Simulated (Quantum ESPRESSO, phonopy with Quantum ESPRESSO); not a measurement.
# TlCl (Pm-3m): a volume series of phonon spectra

Wanted: mode Grüneisen parameters of TlCl and a free-energy fit over volumes.

Program: Quantum ESPRESSO 7.5. Level of theory: DFT PBE+D3(BJ), scalar-relativistic, plane waves, GBRV ultrasoft pseudopotentials. Results are calculated unless marked as measured.

Report form: the programs' logs are mostly left out.

The database entry behind the starting cell differs from later determinations by our own check (0.1 to 0.3 % short, probably kX units), so it need not match the best structure at ambient conditions.

**1. The starting structure**

Symmetry: Pm-3m, No. 221, cubic system. The conventional cell has a = 3.834 Å, b = 3.834 Å, c = 3.834 Å, α = 90.00°, β = 90.00°, γ = 90.00°. Tl has 8 Cl at 3.32 Å nearest. Nearest to Cl lie 8 Tl at 3.32 Å. Farther neighbours and most contacts between anions are not listed.

**2. Probe on a coarse mesh**

Before spending time, one coarse run tells the gap and the pressure of the starting cell.

The input, probe.in:

```
&CONTROL
  calculation = 'scf'
  prefix      = 'x'
  outdir      = './tmp'
  pseudo_dir  = './pseudo'
  tprnfor     = .true.
  tstress     = .true.
  verbosity   = 'high'
/
&SYSTEM
  ibrav           = 0
  nat             = 2
  ntyp            = 2
  ecutwfc         = 40.0
  ecutrho         = 240.0
  occupations     = 'smearing'
  smearing        = 'gaussian'
  degauss         = 0.01
  vdw_corr        = 'grimme-d3'
  dftd3_version   = 4
  dftd3_threebody = .false.
/
&ELECTRONS
  conv_thr         = 1.0d-07
  mixing_beta      = 0.7
  electron_maxstep = 100
/
ATOMIC_SPECIES
 Tl    204.3800  Tl.upf
 Cl     35.4500  Cl.upf
CELL_PARAMETERS angstrom
     3.834000000    0.000000000    0.000000000
     0.000000000    3.834000000    0.000000000
     0.000000000    0.000000000    3.834000000
ATOMIC_POSITIONS crystal
 Tl     0.000000000   0.000000000   0.000000000
 Cl     0.500000000   0.500000000   0.500000000
K_POINTS automatic
 6 6 6 0 0 0
```

Run with:

```bash
> OMP_NUM_THREADS=1 mpirun -n 8 pw.x -nk 8 -in probe.in > probe.out
```

It took 7.7 s on 8 MPI ranks of AMD EPYC (Zen 3), shared host.

This step gave:

```yaml
volume_per_atom: 28.18 Å³
pressure: -0.4000 GPa
gap_on_the_k_mesh: 2.083 eV
```

The start is under -0.40 GPa at this level and looks like an insulator or semiconductor on this mesh.

**3. Finding the static equilibrium**

The vibrations must be taken about the equilibrium of this functional, not about the starting cell, so the structure is relaxed.

The input, relax.in:

```
&CONTROL
  calculation   = 'vc-relax'
  prefix        = 'x'
  outdir        = './tmp'
  pseudo_dir    = './pseudo'
  tprnfor       = .true.
  tstress       = .true.
  forc_conv_thr = 2.0d-05
  etot_conv_thr = 1.0d-07
  nstep         = 40
/
&SYSTEM
  ibrav           = 0
  nat             = 2
  ntyp            = 2
  ecutwfc         = 40.0
  ecutrho         = 240.0
  occupations     = 'fixed'
  nbnd            = 12
  vdw_corr        = 'grimme-d3'
  dftd3_version   = 4
  dftd3_threebody = .false.
/
&ELECTRONS
  conv_thr         = 1.0d-11
  mixing_beta      = 0.7
  electron_maxstep = 100
/
&IONS
/
&CELL
  press_conv_thr = 0.1
/
ATOMIC_SPECIES
 Tl    204.3800  Tl.upf
 Cl     35.4500  Cl.upf
CELL_PARAMETERS angstrom
     3.834000000    0.000000000    0.000000000
     0.000000000    3.834000000    0.000000000
     0.000000000    0.000000000    3.834000000
ATOMIC_POSITIONS crystal
 Tl     0.000000000   0.000000000   0.000000000
 Cl     0.500000000   0.500000000   0.500000000
K_POINTS automatic
 8 8 8 0 0 0
```

Run with:

```bash
> OMP_NUM_THREADS=1 mpirun -n 8 pw.x -nk 8 -in relax.in > relax.out
```

Run time: 82 s. Hardware: 8 MPI ranks.

The steps of the relaxation:

| step | energy less that of the first step (eV) | largest force (eV/Å) | volume (Å³) |
| --- | --- | --- | --- |
| 1 | 0.0000 | 0.0000 | 56.36 |
| 2 | -0.0003 | 0.0000 | 56.25 |
| 3 | -0.0007 | 0.0000 | 56.09 |
| 4 | -0.0010 | 0.0000 | 55.97 |
| 5 | -0.0014 | 0.0000 | 55.79 |
| 6 | -0.0020 | 0.0000 | 55.53 |
| 7 | -0.0026 | 0.0000 | 55.14 |
| 8 | -0.0028 | 0.0000 | 54.70 |
| 9 | -0.0028 | 0.0000 | 54.79 |
| 10 | -0.0028 | 0.0000 | 54.79 |
| 11 | 0.0048 | 0.0000 | 54.79 |

| conventional cell, symmetrised | before | after | change |
| --- | --- | --- | --- |
| a (Å) | 3.834 | 3.798 | -0.9 % |
| b (Å) | 3.834 | 3.798 | -0.9 % |
| c (Å) | 3.834 | 3.798 | -0.9 % |
| volume (Å³/atom) | 28.18 | 27.39 | -2.8 % |

The relaxed structure:

```
Tl Cl
1.0
     3.79805    0.00000    0.00000
     0.00000    3.79805    0.00000
     0.00000    0.00000    3.79805
Tl Cl
1 1
Cartesian
  0.0000 0.0000 0.0000
  1.8990 1.8990 1.8990
```

Numbers from this step:

| Item | Value |
| --- | --- |
| volume per atom | 27.39 Å³ |
| pressure | -0.119 GPa |
| gap on the k-mesh | 2.010 eV |

After the last step pw.x solved the final cell once more on a basis chosen for it, which moves the energy without moving the atoms.

**4. Ground state at this cell**

A tight ground state at this cell gives the energy of this member; its pressure is the stress at this cutoff, which can carry an offset from the finite basis.

The input, scf.in:

```
&CONTROL
  calculation = 'scf'
  prefix      = 'x'
  outdir      = './tmp'
  pseudo_dir  = './pseudo'
  tprnfor     = .true.
  tstress     = .true.
/
&SYSTEM
  ibrav           = 0
  nat             = 2
  ntyp            = 2
  ecutwfc         = 40.0
  ecutrho         = 240.0
  occupations     = 'fixed'
  nbnd            = 12
  vdw_corr        = 'grimme-d3'
  dftd3_version   = 4
  dftd3_threebody = .false.
/
&ELECTRONS
  conv_thr         = 1.0d-12
  mixing_beta      = 0.7
  electron_maxstep = 100
/
ATOMIC_SPECIES
 Tl    204.3800  Tl.upf
 Cl     35.4500  Cl.upf
CELL_PARAMETERS angstrom
     3.798045067    0.000000000    0.000000000
     0.000000000    3.798045067    0.000000000
     0.000000000    0.000000000    3.798045067
ATOMIC_POSITIONS crystal
 Tl     0.000000000   0.000000000   0.000000000
 Cl     0.500000000   0.500000000   0.500000000
K_POINTS automatic
 8 8 8 0 0 0
```

Run with:

```bash
> OMP_NUM_THREADS=1 mpirun -n 8 pw.x -nk 8 -in scf.in > scf.out
```

It took 18 s on 8 MPI ranks.

On a basis chosen for the relaxed cell the pressure is -0.12 GPa, small enough for phonons.

**5. Ph1.000 field d3hess**

The input, d3hess.in:

```
&INPUT
  prefix = 'x'
  outdir = './tmp'
  step   = 0.001
/
```

Run with:

```bash
> d3hess.x -in d3hess.in > d3hess.out
```

Elapsed: 5 s, on 1 thread.

**6. Zone-centre response**

In a polar crystal the Born charges and ε∞ give the long-range dipole term that a finite supercell misses. They are those of this k-mesh and were not tested on a denser one; where the gap is small they converge slowly, and the LO modes with them.

The input, ph.in:

```
phonons
&INPUTPH
  prefix = 'x'
  outdir = './tmp'
  fildyn = 'x.dyn'
  tr2_ph = 1.0d-18
  epsil  = .true.
/
0.000000000 0.000000000 0.000000000
```

scf.in is that of step 4.

Run with:

```bash
> OMP_NUM_THREADS=1 mpirun -n 8 ph.x -nk 8 -in ph.in > ph.out
```

The job ended after 2.5 min (8 MPI ranks; 16 min of CPU time).

This step gave:

```
Γ frequencies : -11.69, -11.69, -11.69, 59.89, 59.89, 59.89 cm⁻¹ (negative: imaginary)
Γ symmetry    : T_1u G_15 G_4- I, T_1u G_15 G_4- I, T_1u G_15 G_4- I, T_1u G_15 G_4- I, T_1u G_15 G_4- I, T_1u G_15 G_4- I
```

ε∞:

```
5.50 0.00 0.00
0.00 5.50 0.00
0.00 0.00 5.50
```

Born charge (rows field, columns displacement), before the sum rule (e), principal values of the symmetric part by kind of site:

| atom | atoms with these values | low | middle | high | mean |
| --- | --- | --- | --- | --- | --- |
| Tl1 | 1 | 1.99 | 1.99 | 1.99 | 1.99 |
| Cl2 | 1 | -2.06 | -2.06 | -2.06 | -2.06 |

In full for Tl1:

```
1.99 0.00 0.00
0.00 1.99 0.00
0.00 0.00 1.99
```

The Born charges sum to zero within 0.070 e; the rest is removed before use. Acoustic frequencies in this log differ from zero by the error of the sum rule, which ph.x does not impose.

**7. Forces on a displaced cell**

One atom (for the harmonic constants) or a pair of atoms (for the cubic ones) is moved by a few hundredths of an ångström; the forces on all atoms give a column of force constants. The threshold is tight because the forces are small.

System of this step: TlCl. The structure is tetragonal, space group P4mm (No. 99). Conventional cell: a = 7.596 Å, b = 7.596 Å, c = 7.596 Å, α = 90.00°, β = 90.00°, γ = 90.00°. Nearest to Tl lie 8 Cl at 3.28 to 3.30 Å. Nearest to Tl lie 8 Cl at 3.29 Å. Nearest to Tl lie 8 Cl at 3.29 Å. Farther neighbours and most contacts between anions are not listed.

The input, disp-00001.in:

```
&CONTROL
  calculation = 'scf'
  prefix      = 'x'
  outdir      = './tmp'
  pseudo_dir  = './pseudo'
  tprnfor     = .true.
  disk_io     = 'none'
/
&SYSTEM
  ibrav           = 0
  nat             = 16
  ntyp            = 2
  ecutwfc         = 40.0
  ecutrho         = 240.0
  occupations     = 'fixed'
  nbnd            = 82
  vdw_corr        = 'grimme-d3'
  dftd3_version   = 4
  dftd3_threebody = .false.
/
&ELECTRONS
  conv_thr         = 1.0d-11
  mixing_beta      = 0.7
  electron_maxstep = 100
/
ATOMIC_SPECIES
 Tl    204.3800  Tl.upf
 Cl     35.4500  Cl.upf
CELL_PARAMETERS angstrom
     7.596090134    0.000000000    0.000000000
     0.000000000    7.596090134    0.000000000
     0.000000000    0.000000000    7.596090134
ATOMIC_POSITIONS crystal
 Tl     0.002632933   0.000000000   0.000000000
 Tl     0.500000000   0.000000000   0.000000000
 Tl     0.000000000   0.500000000   0.000000000
 Tl     0.500000000   0.500000000   0.000000000
 Tl     0.000000000   0.000000000   0.500000000
 Tl     0.500000000   0.000000000   0.500000000
 Tl     0.000000000   0.500000000   0.500000000
 Tl     0.500000000   0.500000000   0.500000000
 Cl     0.250000000   0.250000000   0.250000000
 Cl     0.750000000   0.250000000   0.250000000
 Cl     0.250000000   0.750000000   0.250000000
 Cl     0.750000000   0.750000000   0.250000000
 Cl     0.250000000   0.250000000   0.750000000
 Cl     0.750000000   0.250000000   0.750000000
 Cl     0.250000000   0.750000000   0.750000000
 Cl     0.750000000   0.750000000   0.750000000
K_POINTS automatic
 3 3 3 0 0 0
```

Run with:

```bash
> OMP_NUM_THREADS=1 mpirun -n 4 pw.x -nk 4 -in disp-00001.in > disp-00001.out
```

Elapsed: 4.9 min, on 4 MPI ranks.

At this level the gap is 2.01 eV on the k-mesh of the self-consistent run, which can miss the band edges.

**8. A displaced supercell**

disp-00002.in, as its differences from disp-00001.in of step 7:

```diff
@@ -33,3 +33,3 @@
 ATOMIC_POSITIONS crystal
- Tl     0.002632933   0.000000000   0.000000000
+ Tl     0.000000000   0.000000000   0.000000000
  Tl     0.500000000   0.000000000   0.000000000
@@ -41,3 +41,3 @@
  Tl     0.500000000   0.500000000   0.500000000
- Cl     0.250000000   0.250000000   0.250000000
+ Cl     0.252632933   0.250000000   0.250000000
  Cl     0.750000000   0.250000000   0.250000000
```

Run with:

```bash
> OMP_NUM_THREADS=1 mpirun -n 4 pw.x -nk 4 -in disp-00002.in > disp-00002.out
```

Wall time 5 min (4 MPI ranks).

**9. Phonons, V/V0 1**

This step: DFT PBE+D3(BJ), scalar-relativistic, plane waves, GBRV ultrasoft pseudopotentials (phonopy with Quantum ESPRESSO 4.10.0 / 7.5).

It took 5 min on 8 threads; 33 min of CPU time.

This step gave:

```
point group                              : m-3m
highest frequency                        : 165.8 cm⁻¹
Debye temperature from the second moment : 156 K
lowest frequency on the path             : 0 cm⁻¹
zero-point energy                        : 0.02724 eV/cell
Γ frequencies                            : 0, 0, 0, 58.78, 58.78, 58.78 cm⁻¹ (negative: imaginary)
```

Phonopy, LO-TO term from ph.x's tensors. The phonon branches at the labelled points (cm⁻¹):

| point | branch 1 | branch 2 | branch 3 | branch 4 | branch 5 | branch 6 |
| --- | --- | --- | --- | --- | --- | --- |
| Γ | 0 | 0 | 0 | 59 | 59 | 160 |
| halfway | 16 | 16 | 52 | 77 | 77 | 163 |
| X | 16 | 16 | 73 | 93 | 93 | 166 |
| halfway | 12 | 38 | 62 | 84 | 97 | 134 |
| M | 6 | 46 | 46 | 75 | 99 | 99 |
| halfway | 14 | 36 | 53 | 81 | 98 | 143 |
| Γ | 0 | 0 | 0 | 59 | 59 | 160 |
| halfway | 35 | 35 | 52 | 98 | 98 | 134 |
| R | 48 | 48 | 48 | 140 | 140 | 140 |
| halfway | 34 | 38 | 55 | 99 | 111 | 127 |
| X | 16 | 16 | 73 | 93 | 93 | 166 |
| jump to R | 48 | 48 | 48 | 140 | 140 | 140 |
| halfway | 34 | 48 | 48 | 113 | 121 | 121 |
| M | 6 | 46 | 46 | 75 | 99 | 99 |

Harmonic. Thermo, by row:

| T (K) | F_vib (meV/atom) | S (J/mol-atom/K) | C_V (J/mol-atom/K) |
| --- | --- | --- | --- |
| 0 | 13.62 | 0 | 0 |
| 50 | 9.96 | 16.14 | 17.14 |
| 100 | -2.26 | 30.02 | 22.28 |
| 150 | -20.38 | 39.37 | 23.67 |
| 200 | -42.64 | 46.26 | 24.2 |
| 250 | -68.07 | 51.69 | 24.46 |
| 300 | -96.05 | 56.16 | 24.61 |
| 350 | -126.2 | 59.97 | 24.69 |
| 400 | -158.1 | 63.27 | 24.75 |
| 450 | -191.7 | 66.18 | 24.79 |
| 500 | -226.7 | 68.8 | 24.82 |
| 550 | -262.9 | 71.16 | 24.84 |
| 600 | -300.4 | 73.33 | 24.85 |
| 650 | -338.9 | 75.31 | 24.87 |
| 700 | -378.4 | 77.16 | 24.88 |
| 750 | -418.9 | 78.88 | 24.88 |
| 800 | -460.1 | 80.48 | 24.89 |
| 850 | -502.2 | 81.99 | 24.9 |
| 900 | -545.1 | 83.41 | 24.9 |
| 950 | -588.7 | 84.76 | 24.9 |
| 1000 | -632.9 | 86.04 | 24.91 |

The modes has structure finer than the step of the table below, so its rows give means over 10 cm⁻¹, whole bins alone (the curve runs from -10 to 181 cm⁻¹). Peaks (cm⁻¹: height): Cl 88.3: 0.0694, 100.3: 0.0650, 129.1: 0.0394, 154.3: 0.0211; Tl 17.6: 0.0695, 45.2: 0.0705.

Phonopy on the run's constants, 15x15x15 mesh, Gaussian sigma 2.0 cm⁻¹. Modes against wavenumber; means over each step; values in 1/cm⁻¹/cell:

| wavenumber (cm⁻¹) | Cl | Tl |
| --- | --- | --- |
| 0 | 2.6e-5 | 4.0e-4 |
| 10 | 3.9e-4 | 0.0213 |
| 20 | 9.3e-4 | 0.0586 |
| 30 | 9.6e-4 | 0.0491 |
| 40 | 0.00139 | 0.0593 |
| 50 | 0.00147 | 0.0635 |
| 60 | 0.00203 | 0.0335 |
| 70 | 0.00688 | 0.00901 |
| 80 | 0.0348 | 6.4e-4 |
| 90 | 0.0580 | 6.3e-4 |
| 100 | 0.0556 | 0.00141 |
| 110 | 0.0294 | 5.8e-4 |
| 120 | 0.0280 | 2.3e-4 |
| 130 | 0.0332 | 1.6e-4 |
| 140 | 0.0179 | 2.7e-4 |
| 150 | 0.0157 | 6.6e-4 |
| 160 | 0.0129 | 8.1e-4 |
| 170 | 6.5e-4 | 1.4e-5 |

No LO-TO term. Modes at Γ, with each element's share of the kinetic energy:

| mode | frequency (cm⁻¹) | symmetry | Tl % | Cl % |
| --- | --- | --- | --- | --- |
| 1 | 0.0 | T1u | 85 | 15 |
| 2 | 0.0 | T1u | 85 | 15 |
| 3 | 0.0 | T1u | 85 | 15 |
| 4 | 58.8 | T1u | 15 | 85 |
| 5 | 58.8 | T1u | 15 | 85 |
| 6 | 58.8 | T1u | 15 | 85 |

Displacements in mode 4 (58.8 cm⁻¹), the largest set to 1:
```
Tl1  0.00  0.00 -0.17
Cl2  0.00  0.00  1.00
```

No mode is imaginary beyond numerical noise along the path.

The time given is that of the 2 pw.x runs on displaced cells behind this step.

The supercell is 7.6 Å across at its narrowest and was not tested against a larger one: only its own wavevectors are exact, and acoustic branches between them, with the entropy at low temperature, can be off.

**10. Self-consistent run, V/V0 1.015**

This step: DFT PBE+D3(BJ), scalar-relativistic, plane waves, GBRV ultrasoft pseudopotentials (Quantum ESPRESSO 7.5).

System of this step: TlCl. It takes space group Pm-3m (No. 221, cubic). Conventional cell: a = 3.817 Å, b = 3.817 Å, c = 3.817 Å, α = 90.00°, β = 90.00°, γ = 90.00°. Nearest to Tl lie 8 Cl at 3.31 Å. Cl has 8 Tl at 3.31 Å nearest. Farther neighbours and most contacts between anions are not listed.

scf.in, as its differences from that of step 6:

```diff
@@ -29,5 +29,5 @@
 CELL_PARAMETERS angstrom
-     3.798045067    0.000000000    0.000000000
-     0.000000000    3.798045067    0.000000000
-     0.000000000    0.000000000    3.798045067
+     3.816941125    0.000000000    0.000000000
+     0.000000000    3.816941125    0.000000000
+     0.000000000    0.000000000    3.816941125
 ATOMIC_POSITIONS crystal
```

Run with:

```bash
> OMP_NUM_THREADS=1 mpirun -n 8 pw.x -nk 8 -in scf.in > scf.out
```

Run time: 12 s. Hardware: 8 MPI ranks; 87 s of CPU time.

At this level the gap is 2.05 eV on the k-mesh of the self-consistent run, which can miss the band edges.

**11. Ph1.015 field d3hess**

d3hess.in is that of step 5.

Run with:

```bash
> d3hess.x -in d3hess.in > d3hess.out
```

Wall time 4.6 s (1 thread).

**12. Zone-centre response**

ph.in is that of step 6.

scf.in is that of step 10.

Run with:

```bash
> OMP_NUM_THREADS=1 mpirun -n 8 ph.x -nk 8 -in ph.in > ph.out
```

Elapsed: 2.2 min, on 8 MPI ranks; 16 min of CPU time.

The Born charges sum to zero within 0.070 e; the rest is removed before use. Acoustic frequencies in this log differ from zero by the error of the sum rule, which ph.x does not impose.

**13. A displaced supercell**

System of this step: TlCl. It takes space group P4mm (No. 99, tetragonal). Conventional cell: a = 7.634 Å, b = 7.634 Å, c = 7.634 Å, α = 90.00°, β = 90.00°, γ = 90.00°. Nearest to Tl lie 8 Cl at 3.29 to 3.32 Å. Tl has 8 Cl at 3.31 Å nearest. Nearest to Tl lie 8 Cl at 3.31 Å. Nearest to Tl lie 8 Cl at 3.31 Å. Farther neighbours and most contacts between anions are not listed.

disp-00001.in, as its differences from that of step 7:

```diff
@@ -29,7 +29,7 @@
 CELL_PARAMETERS angstrom
-     7.596090134    0.000000000    0.000000000
-     0.000000000    7.596090134    0.000000000
-     0.000000000    0.000000000    7.596090134
+     7.633882249    0.000000000    0.000000000
+     0.000000000    7.633882249    0.000000000
+     0.000000000    0.000000000    7.633882249
 ATOMIC_POSITIONS crystal
- Tl     0.002632933   0.000000000   0.000000000
+ Tl     0.002619899   0.000000000   0.000000000
  Tl     0.500000000   0.000000000   0.000000000
```

Run with:

```bash
> OMP_NUM_THREADS=1 mpirun -n 4 pw.x -nk 4 -in disp-00001.in > disp-00001.out
```

Wall time 5.1 min (4 MPI ranks); 16 min of CPU time.

**14. Phonons, V/V0 1.015**

This step: DFT PBE+D3(BJ), scalar-relativistic, plane waves, GBRV ultrasoft pseudopotentials (phonopy with Quantum ESPRESSO 4.10.0 / 7.5).

The job ended after 5.8 min (8 threads; 34 min of CPU time).

The lowest frequency on the path is -9.5 cm⁻¹, so the cell is unstable here and gives no valid free energy. The highest zone-centre mode (no LO–TO term) moved by -7.8 % for a volume change of +1.5 %.

The time given is that of the 2 pw.x runs on displaced cells behind this step.

**15. Ground state at this cell, V/V0 0.985**

This step: DFT PBE+D3(BJ), scalar-relativistic, plane waves, GBRV ultrasoft pseudopotentials (Quantum ESPRESSO 7.5).

System of this step: TlCl. The structure is cubic, space group Pm-3m (No. 221). The conventional cell has a = 3.779 Å, b = 3.779 Å, c = 3.779 Å, α = 90.00°, β = 90.00°, γ = 90.00°. Nearest to Tl lie 8 Cl at 3.27 Å. Nearest to Cl lie 8 Tl at 3.27 Å. Farther neighbours and most contacts between anions are not listed.

scf.in, as its differences from that of step 12:

```diff
@@ -29,5 +29,5 @@
 CELL_PARAMETERS angstrom
-     3.816941125    0.000000000    0.000000000
-     0.000000000    3.816941125    0.000000000
-     0.000000000    0.000000000    3.816941125
+     3.778959091    0.000000000    0.000000000
+     0.000000000    3.778959091    0.000000000
+     0.000000000    0.000000000    3.778959091
 ATOMIC_POSITIONS crystal
```

Run with:

```bash
> OMP_NUM_THREADS=1 mpirun -n 8 pw.x -nk 8 -in scf.in > scf.out
```

Elapsed: 11 s, on 8 MPI ranks.

The run ends at a pressure of 0.30 GPa.

**16. Ph0.985 field d3hess**

d3hess.in is that of step 11.

Run with:

```bash
> d3hess.x -in d3hess.in > d3hess.out
```

It took 4.7 s on 1 thread.

**17. Zone-centre response**

ph.in is that of step 12.

scf.in is that of step 15.

Run with:

```bash
> OMP_NUM_THREADS=1 mpirun -n 8 ph.x -nk 8 -in ph.in > ph.out
```

It took 2.5 min on 8 MPI ranks.

The Born charges sum to zero within 0.070 e; the rest is removed before use. Acoustic frequencies in this log differ from zero by the error of the sum rule, which ph.x does not impose.

**18. A displaced supercell**

System of this step: TlCl. The structure is tetragonal, space group P4mm (No. 99). The conventional cell has a = 7.558 Å, b = 7.558 Å, c = 7.558 Å, α = 90.00°, β = 90.00°, γ = 90.00°. Tl has 8 Cl at 3.26 to 3.28 Å nearest. Nearest to Tl lie 8 Cl at 3.27 Å. Tl has 8 Cl at 3.27 Å nearest. Nearest to Tl lie 8 Cl at 3.27 Å. Farther neighbours and most contacts between anions are not listed.

disp-00001.in, as its differences from that of step 13:

```diff
@@ -29,7 +29,7 @@
 CELL_PARAMETERS angstrom
-     7.633882249    0.000000000    0.000000000
-     0.000000000    7.633882249    0.000000000
-     0.000000000    0.000000000    7.633882249
+     7.557918183    0.000000000    0.000000000
+     0.000000000    7.557918183    0.000000000
+     0.000000000    0.000000000    7.557918183
 ATOMIC_POSITIONS crystal
- Tl     0.002619899   0.000000000   0.000000000
+ Tl     0.002646231   0.000000000   0.000000000
  Tl     0.500000000   0.000000000   0.000000000
```

Run with:

```bash
> OMP_NUM_THREADS=1 mpirun -n 4 pw.x -nk 4 -in disp-00001.in > disp-00001.out
```

It took 6.3 min on 4 MPI ranks; 16 min of CPU time.

(Part 1 of 2 ends here.)

[Logs are printed without paths, hosts, clocks, repeated set-up lines and the standing remarks that a program may print on its own settings, such as how far it seeks lower states.]

[Hosts, paths, dates, database ids (printed as entryN), source tags and the programs' standing remarks are cut or masked in the printed files.]

[A step with changed settings may run another functional than the one named; its input shows which.]

[Of the runs on displaced cells, only some may be shown.]
